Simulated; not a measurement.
# Angle-resolved view of the (100) face of fcc Cu (8-atom slab), part 2 of 3

How far below the vacuum do the levels of the (100) face of fcc Cu (8-atom slab) lie, and where along the normal do they sit?

What experiments report for this system:
- Work function, clean Cu(100) surface: 4.65 eV (UPS (He I) secondary electron cut-off, normal emission; single crystal cleaned by Ar+ bombardment and annealing in UHV). “Self-assembly of the chiral donor-acceptor molecule DCzDCN on Cu(100)”, 2023, arxiv:2310.19534.
- Work function, bare Cu(100) surface: 4.73 eV (clean single crystal surface, literature value; cited literature value, quoted in passing; measurement method and temperature not given). Quoted in “Contrasting Mechanisms for Photodissociation of Methyl Halides Adsorbed on Thin Films of C6H6 and C6F6”, 2021, arxiv:2101.10381.

DFT, PBEsol, plane-wave PAW, default files, scalar-relativistic.

So far, work function, upper face (eV): step 2 (relaxing the atoms) 4.65.

### 3. Bands by layer

This is the main run. States are solved along the surface zone's path and weighed by where they lie along the normal, since photoemission sees the top layers.

File input.yaml:

```yaml
crystal:
  lattice:
    - [2.556191014, 0.0, 0.0]
    - [-2.556191014, 2.556191014, 0.0]
    - [0.0, 0.0, 25.6525]
  atoms:
    - { symbol: Cu, position: [1.0, 1.0, 0.7371675946] }
    - { symbol: Cu, position: [1.0, 0.5, 0.6713058976] }
    - { symbol: Cu, position: [1.0, 1.0, 0.6030485258] }
    - { symbol: Cu, position: [1.0, 0.5, 0.535230484] }
    - { symbol: Cu, position: [1.0, 1.0, 0.464769516] }
    - { symbol: Cu, position: [1.0, 0.5, 0.3969514742] }
    - { symbol: Cu, position: [1.0, 1.0, 0.3286941024] }
    - { symbol: Cu, position: [1.0, 0.5, 0.2628324054] }
kpoints:
  mp_grid: { grid: [20, 20, 1] }
scf:
  occupations: { method: fermi_dirac, width: 0.05 }
  n_extra_bands: 8
hamiltonian:
  xc: pbesol
  pseudopotentials: { kind: paw }
output:
  forces: true
  write_potential: true
  volumetric_format: []
  efg: { contact_densities: true }
  dos:
    projected: true
    de: 0.05
    e_range: [-30, 12]
    method: { smearing: { sigma: 0.15, scheme: gaussian } }
  eigenstates:
    kpoints:
      - [0.5, 0.0, 0.0]
      - [0.45833333, 0.0, 0.0]
      - [0.41666667, 0.0, 0.0]
      - [0.375, 0.0, 0.0]
      - [0.33333333, 0.0, 0.0]
      - [0.29166667, 0.0, 0.0]
      # [... 29 more points ...]
      - [0.05555556, 0.05555556, 0.0]
      - [0.02777778, 0.02777778, 0.0]
    e_range: [-8.0, 4.0]
    unfold:
      supercell_matrix: [[1, 0, 0], [0, 1, 0], [0, 0, 1]]
      layers:
        axis: 3
        edges: [0.106902, 0.362823, 0.400009, 0.599991, 0.637177, 0.893098]
```

Launch:

```bash
dft run input.yaml --threads 4 --pin off --max-ram 12288MiB --backend cpu --events-out ev --progress --plain --runs-dir out
```

Numbers of over 12 decimals in the logs are rounded to 6 here.

Output:

```text
[...]
Crystal: 8 atoms, lattice volume = 167.616 Å³
Basis set: ecut = 420 eV, 3289 PW (Γ), exchange–correlation on 36×50×360 points (8 copies of the dense FFT grid, shifted against one another)
Bands: 84, of which v1, the nominal top of the filled ones, is band 76 counted from 1 (75 counted from 0)
Symmetry: 16 space group operations
[...]
k-points: 66 of 400
[...]
SCF iter   1: F=—  HF=-52708.733456 eV  |F-HF|=—  |Δ(HF+E_count)|=         —  Δρ=1.65e-2  dr2=3.88e-1  ethr=1.77e-3  ⟨swp⟩=6.3  Hψ=21423  notcnv=0  defer=8
[...]
SCF iter  11: F=-52708.677324 eV  HF=-52708.677324 eV  |F-HF|=3.16e-8  |Δ(HF+E_count)|=   9.93e-8  Δρ=4.15e-6  dr2=2.30e-8  ethr=6.58e-11  ⟨swp⟩=10.5  Hψ=40356  notcnv=0
SCF 1 converged in 11 iterations: F = -52708.677324 eV  dr2 = 2.30e-8
[...]
NSCF: frozen V_eff on 37 k-points
[...]
SCF converged after 11 iterations
Free energy (F): -52708.677324 eV
[...]
Internal energy: -52708.657330 eV  (E = F + TS)
E sigma→0 (E₀):  -52708.667327 eV
Entropy (-TS):   -0.019994 eV (-2.499 meV/atom)
Fermi energy:    7.361074 eV
[...]
--- Forces (eV/Å), atoms counted from 1 ---
  atom   1  Cu    -0.00000000     0.00000000     0.00304798
  atom   2  Cu     0.00000000     0.00000000     0.00131873
  atom   3  Cu    -0.00000000     0.00000000     0.01301421
  atom   4  Cu     0.00000000     0.00000000    -0.26612768
  atom   5  Cu     0.00000000     0.00000000     0.26612768
  atom   6  Cu    -0.00000000    -0.00000000    -0.01301421
  atom   7  Cu     0.00000000     0.00000000    -0.00131873
  atom   8  Cu    -0.00000000     0.00000000    -0.00304798
  max |Σ_I F_I| component: 5.20e-18 eV/Å
--- PAW observables at the nuclei: V_zz in 10²¹ V/m², potentials from the cell's mean, atoms counted from 1 ---
  atom   1  Cu V_zz =    +2.207897   η = 0.0000   by run symmetry: allowed
            electrostatic potential = -3752.568331 V   contact ρ = 147256.916274 e/Å³
  atom   2  Cu V_zz =    -0.491662   η = 0.0000   by run symmetry: allowed
            electrostatic potential = -3752.166643 V   contact ρ = 147257.632665 e/Å³
  atom   3  Cu V_zz =    +0.159856   η = 0.0000   by run symmetry: allowed
            electrostatic potential = -3752.185868 V   contact ρ = 147257.284817 e/Å³
  atom   4  Cu V_zz =    -0.112878   η = 0.0000   by run symmetry: allowed
            electrostatic potential = -3752.197469 V   contact ρ = 147256.996088 e/Å³
  atom   5  Cu V_zz =    -0.112878   η = 0.0000   by run symmetry: allowed
            electrostatic potential = -3752.197469 V   contact ρ = 147256.996088 e/Å³
  atom   6  Cu V_zz =    +0.159856   η = 0.0000   by run symmetry: allowed
            electrostatic potential = -3752.185868 V   contact ρ = 147257.284817 e/Å³
  atom   7  Cu V_zz =    -0.491662   η = 0.0000   by run symmetry: allowed
            electrostatic potential = -3752.166643 V   contact ρ = 147257.632665 e/Å³
  atom   8  Cu V_zz =    +2.207897   η = 0.0000   by run symmetry: allowed
            electrostatic potential = -3752.568331 V   contact ρ = 147256.916274 e/Å³
--- Band table (eV; the first three rows and the last of 66) ---
  k-point 0: bands = [... 72 lower, 5.8375, 5.8375, 5.8858, 5.8867, 5.9090, 5.9090, 6.7359, 8.1629, ... 4 higher]
  k-point 1: bands = [... 72 lower, 5.8261, 5.8272, 5.8431, 5.8559, 5.8843, 5.9217, 6.8850, 8.2839, ... 4 higher]
  k-point 2: bands = [... 72 lower, 5.7118, 5.8141, 5.8181, 5.8989, 5.9239, 6.0754, 7.2286, 8.6086, ... 4 higher]
  k-point 65: bands = [... 72 lower, 8.9304, 8.9304, 9.8510, 9.8510, 11.1950, 11.1950, 12.6747, 12.6747, ... 4 higher]
```

The job ended after 37 s (4 threads of Arm Neoverse V1, shared host; peak memory 1.1 GiB; 2.4 min of CPU time).

In the SCF lines HF is the Harris–Foulkes energy and dr2 the Hartree energy of the density residual, in eV; the loop may stop once dr2 is under the threshold and the program's other checks hold. Hψ counts applications of the Hamiltonian.

This step gave:

```
free energy                                    : -52708.6773 eV
energy at zero smearing                        : -52708.6673 eV
smearing term TS                               : 0.01999 eV
Fermi energy                                   : 7.361 eV
zero of energy                                 : Fermi level
share of occupied states in no projected shell : 0.0144 of the occupied states in the window
DOS at the Fermi level                         : 2.419 states/eV/cell
work function, upper face                      : 4.656 eV
work function, lower face                      : 4.656 eV
```

A(k,E), total over k along the path and E. Zero: Fermi level.

Ten even steps from '0' (0.1 eV⁻¹) to '9' (18.4 eV⁻¹), each cell a mean:
```
100000000000000000001000000000
010000000001000000110000000000
100000000000000100110000000000
000000000000001000010000000000
000000000000101000110000000010
000000000000111000110000000001
000000000000231000000000000003
111111111101222111011111101112
653333454334432333333334543343
999657888777666678767678887766
346998899865555676666788998655
223358767899777533345787678987
223555555578998654466655555789
334673222233223554455532222332
566543222232112356543332222321
543112222211222222442122222112
211101121111343111111011211113
000100000001111110001000000011
000000000001000000000000000010
000000000000000000000000000000
000000000000000000000000000000
000000000000000000000000000000
```
Columns: k along the path (Å⁻¹) from 0 to 6.94 (not evenly spaced); rows upwards: E (eV) from -7.7 to 2.65.

A(k,E), top over k along the path and E. Zero: Fermi level.

Ten even steps from '_' (0.03 eV⁻¹) to '@' (4.82 eV⁻¹), each cell a mean:
```
..__________________________________________________________
__..__________________________..____....____________________
____________________________________....____________________
____________________________..________..____________________
________________________..__..______....________________....
________________________..::..________..__________________..
________________________::--......________________________--
::......................::::::......____..................::
**++==------++****++==++==--::--------------==++**++====++==
@@@@@@##**%%%%%%%%####**++****##%%@@%%########%%%%%%####**++
--==++@@@@####%%%%%%**++++++++####**############%%%%%%**++++
::::::--++%%##****##@@@@%%%%##==::::----++##%%##****##@@@@%%
::::--++============++****##**++++====++++++==========++**##
--====++++--::....::::::::::--==++======++==--::....::::::..
++++++==----::::::::--::::..::--==++++==------::::::::--::..
==--::....::::::::::....::::::::::::----....::::::::::....::
........____..::..____..::--::......__....____..::..____..::
______________________....______________..______________....
____________________________________________________________
____________________________________________________________
____________________________________________________________
____________________________________________________________
```
Columns: k along the path (Å⁻¹) from 0 to 6.94 (not evenly spaced); rows upwards: E (eV) from -7.7 to 2.65.

A(k,E), middle over k along the path and E. Zero: Fermi level.

Values in eV⁻¹, 12 rows by 16 columns, each cell a mean:
```
0.66 0.30 0.19 0.24 0.21 0.18 0.24 0.06 0.41 0.43 0.67 0.18 0.24 0.21 0.18 0.24
0.68 0.25 0.29 0.20 0.27 0.22 0.19 0.15 0.55 0.50 0.77 0.28 0.20 0.27 0.22 0.19
0.29 0.40 0.30 0.27 0.21 0.31 0.53 0.64 0.43 0.46 0.79 0.29 0.28 0.21 0.31 0.53
0.34 0.56 0.50 0.49 0.48 0.40 1.06 1.57 0.63 0.63 0.62 0.48 0.48 0.48 0.40 1.06
2.90 1.64 1.43 1.58 1.73 1.52 1.94 1.90 1.84 1.70 1.82 1.49 1.59 1.73 1.52 1.94
4.06 4.97 4.67 5.52 5.78 4.34 3.69 3.45 3.92 4.52 3.50 4.24 5.45 5.78 4.34 3.69
1.67 2.33 3.81 4.63 4.46 5.63 5.93 5.55 3.66 2.69 3.87 4.62 4.68 4.46 5.63 5.93
2.52 4.07 3.95 1.86 1.65 2.34 2.08 2.28 3.82 3.78 3.50 3.54 1.87 1.65 2.34 2.08
3.67 2.27 1.33 1.56 1.52 1.38 1.45 1.76 1.98 2.54 2.53 1.30 1.56 1.52 1.38 1.45
0.46 0.70 0.57 0.62 0.70 0.58 1.38 1.43 0.99 0.62 0.62 0.63 0.61 0.70 0.58 1.38
0.10 0.21 0.55 0.39 0.32 0.51 0.40 0.13 0.13 0.11 0.12 0.60 0.40 0.32 0.51 0.40
0.05 0.06 0.46 0.35 0.35 0.51 0.08 0.06 0.06 0.05 0.05 0.40 0.36 0.35 0.51 0.08
```
Columns: k along the path (Å⁻¹) from 0 to 6.94 (not evenly spaced); rows upwards: E (eV) from -7.7 to 2.65.

Peaks of A(k,E) at the labelled points: for each region the eleven nearest the zero at most, each over 6 % of that point's highest, and the highest may be left out; weight and spread sum the levels within three half widths or 0.3 eV, so near peaks share levels. Peaks of the spectral function, the first 40 of 124 rows:

```
point  weight on  E (eV)  A (1/eV)  weight near the peak  rms spread of levels (eV)
(½,0)      total    -4.8     8.397                    10                      0.233
(½,0)      total   -4.46      13.7                    10                       0.23
(½,0)      total   -4.04     9.885                    10                      0.271
(½,0)      total   -3.18      5.76                     2                          0
(½,0)      total   -2.58     6.269                     4                      0.224
(½,0)      total    -1.9     14.56                    18                      0.217
(½,0)      total   -1.56      24.6                    18                      0.232
(½,0)      total    1.56     4.479                     2                          0
(½,0)      total    2.48     4.469                     2                          0
(½,0)        top    -4.8     1.835                 1.906                       0.23
(½,0)        top   -4.42     2.764                 2.188                      0.256
(½,0)        top   -3.98     3.151                 2.429                      0.225
(½,0)        top   -3.18     1.292                  0.42                          0
(½,0)        top   -2.58     1.656                 0.773                        0.2
(½,0)        top   -1.92     3.981                 4.188                      0.189
(½,0)        top   -1.58     5.903                 3.975                      0.167
(½,0)        top   -1.14     2.822                 2.441                      0.214
(½,0)        top    1.58     0.758                 0.324                          0
(½,0)        top    2.48     1.344                  0.61                          0
(½,0)     middle   -4.98     3.053                 1.396                      0.089
(½,0)     middle   -4.46     6.173                 4.018                      0.196
(½,0)     middle    -4.1     3.149                 4.592                      0.294
(½,0)     middle   -3.74     2.544                 1.734                      0.174
(½,0)     middle   -3.18     2.104                 0.741                          0
(½,0)     middle   -2.58     2.322                 1.854                      0.219
(½,0)     middle   -1.54     8.806                 5.421                      0.156
(½,0)     middle    1.56     2.235                 1.023                          0
(½,0)     middle    2.48     1.036                 0.442                          0
    Γ      total   -4.98     5.874                     4                      0.221
    Γ      total   -4.48     5.157                     3                      0.165
    Γ      total   -4.16     4.262                     4                       0.26
    Γ      total   -3.88     4.201                     3                      0.265
    Γ      total   -3.02     14.94                     9                      0.155
    Γ      total   -2.12     18.93                    18                      0.264
    Γ      total    -1.8     16.22                    18                      0.272
    Γ      total    -1.5     16.21                    11                      0.152
    Γ      total   -0.64     3.062                     1                          0
    Γ      total     0.8     2.419                     1                          0
    Γ      total     1.6     2.324                     1                          0
    Γ        top   -4.46     1.187                 0.704                      0.161
```

The DOS has structure finer than the step of the table below, so its rows give means over 1 eV, whole bins alone (the curve runs from -11.3 to 4.17 eV). Peaks (eV: height): total -1.7: 35.9; Cu 3d -1.7: 35.2; Cu 4s -6.7: 1.28, -5.0: 1.83, -0.3: 1.29, 0.6: 1.29; Cu 4p* 2.4: 1.24, 2.9: 1.40, 3.6: 1.47, 4.0: 1.34.

* holds the states left over by the projection beside any projected weight of its own. DOS against E, zero at the Fermi level; means over each step; values in states/eV/cell:

```
E (eV)   total    Cu 3d   Cu 4s   Cu 4p*
   -10  0.0134        0  0.0133   5.2e-5
    -9   0.397  0.00222   0.392  0.00246
    -8   0.754   0.0222   0.724  0.00740
    -7    1.15    0.110    1.02   0.0155
    -6    1.90    0.537    1.33   0.0337
    -5    6.75     5.05    1.62   0.0875
    -4    16.0     15.2   0.596    0.235
    -3    24.0     23.1   0.555    0.349
    -2    29.7     29.0   0.535    0.159
    -1    5.96     4.82   0.939    0.196
     0    2.50    0.836    1.14    0.521
     1    2.32    0.435    1.02    0.857
     2    2.11    0.222   0.725     1.17
     3    1.82    0.124   0.551     1.15
```

This run's widths, added to any smearing of the DOS itself: Gaussian 0.2 eV, Lorentzian 0.05 eV plus 0.03 an eV of depth. The intensity by binding energy, zero at the Fermi level; values in % of the maximum within 13 eV:

```
binding energy (eV)  21.2 eV  150 eV  400 eV  1486.7 eV  8047.8 eV
               -1.0    0.416   0.411   0.416      0.428      0.636
               -0.5    0.603   0.596   0.603      0.627       1.05
                0.0     2.33    2.24    2.33       2.94       14.3
                0.5     5.28    5.11    5.28       6.41       27.4
                1.0     10.6    10.5    10.6       11.5       29.0
                1.5     73.1    73.6    73.1       73.0       77.8
                2.0     90.0    90.0    90.0       89.9       89.6
                2.5     78.2    78.0    78.1       78.2       78.4
                3.0     75.3    73.5    75.4       76.5       80.0
                3.5     57.3    55.8    57.4       58.3       61.4
                4.0     45.2    43.9    45.2       46.1       50.9
                4.5     34.2    33.1    34.3       35.8       55.7
                5.0     16.3    15.6    16.4       18.2       48.0
                5.5     5.94    5.68    6.04       7.59       36.4
                6.0     2.59    2.47    2.67       3.94       28.4
                6.5     1.43    1.36    1.50       2.61       24.4
                7.0    0.893   0.842   0.952       1.92       21.0
                7.5    0.583   0.547   0.633       1.44       17.6
                8.0    0.414   0.386   0.458       1.16       15.2
                8.5    0.296   0.276   0.328      0.850       11.3
                9.0    0.224   0.209   0.247      0.625       8.15
                9.5    0.165   0.157   0.174      0.334       3.51
               10.0    0.128   0.125   0.131      0.175       1.02
               10.5    0.108   0.106   0.110      0.133      0.576
               11.0   0.0936  0.0913  0.0946      0.110      0.406
```

Maxima picked by a test of local sharpness, so broad peaks and shoulders can be missing; peaks within 0.45 eV of a curve's cut are left out. Valence peaks, by row:

```
photon energy (eV)  binding energy (eV)  height (% of the maximum within 13 eV)  main shell  its share (%)
              21.2                 4.15                                   45.58       Cu 3d          99.71
              21.2                    3                                   75.54       Cu 3d           99.8
              21.2                 1.75                                     100       Cu 3d           99.9
               150                 4.15                                   44.24       Cu 3d          99.85
               150                    3                                   73.71       Cu 3d          99.92
               150                 1.75                                     100       Cu 3d          99.95
               400                 4.15                                   45.68       Cu 3d           99.7
               400                    3                                   75.63       Cu 3d          99.84
               400                 1.75                                     100       Cu 3d          99.89
              1487                 4.15                                   46.81       Cu 3d          98.08
              1487                    3                                   76.73       Cu 3d          98.97
              1487                 1.75                                     100       Cu 3d          99.28
              8048                  4.3                                   59.88       Cu 3d          65.12
              8048                 3.05                                   80.49       Cu 3d          83.08
              8048                 1.75                                     100       Cu 3d          87.42
              8048                 0.35                                   29.03       Cu 4s          83.59
```

The planar mean, electrostatic potential oscillates, so the rows of the table below give means over windows of 1.71 Å about each position, cut where the curve ends. Its maxima inside the range that stand out by 2 % of the span (Å: eV): 7.6: -3.21, 9.3: -2.57, 11.1: -2.81, 12.8: -1.75, 14.5: -2.81, 16.4: -2.57, 18.1: -3.21. Its minima: 6.7: -14.3, 8.4: -14.7, 10.1: -14.5, 12.0: -14.6, 13.7: -14.6, 15.5: -14.5, 17.2: -14.7, 19.0: -14.3.

From the Fermi level. The planar mean, electrostatic potential by z; means over each step:

z (Å), planar mean, electrostatic potential (eV) and a bar from the least value:
```
     0.85        4.7 ##############################
     2.56        4.7 ##############################
     4.28        4.5 ##############################
     5.98       -3.8 ############
     7.70       -9.5 
     9.41       -9.0 #
    11.12       -9.1 #
    12.82       -8.4 ##
    14.54       -9.1 #
    16.25       -9.0 #
    17.96       -9.5 
    19.66       -3.8 ############
    21.38        4.5 ##############################
    23.09        4.7 ##############################
    24.79        4.7 ##############################
```

(Continued in part 3 of 3.)

[Logs are printed without paths, hosts, clocks, repeated set-up lines and the standing remarks that a program may print on its own settings, such as how far it seeks lower states.]

[Hosts, paths, dates, database ids (printed as entryN), source tags and the programs' standing remarks are cut or masked in the printed files.]

[Maps of the electrostatic potential energy from the program leave out the sawtooth potential of an applied field or a dipole correction, so their vacuum need not be flat; work functions include it.]
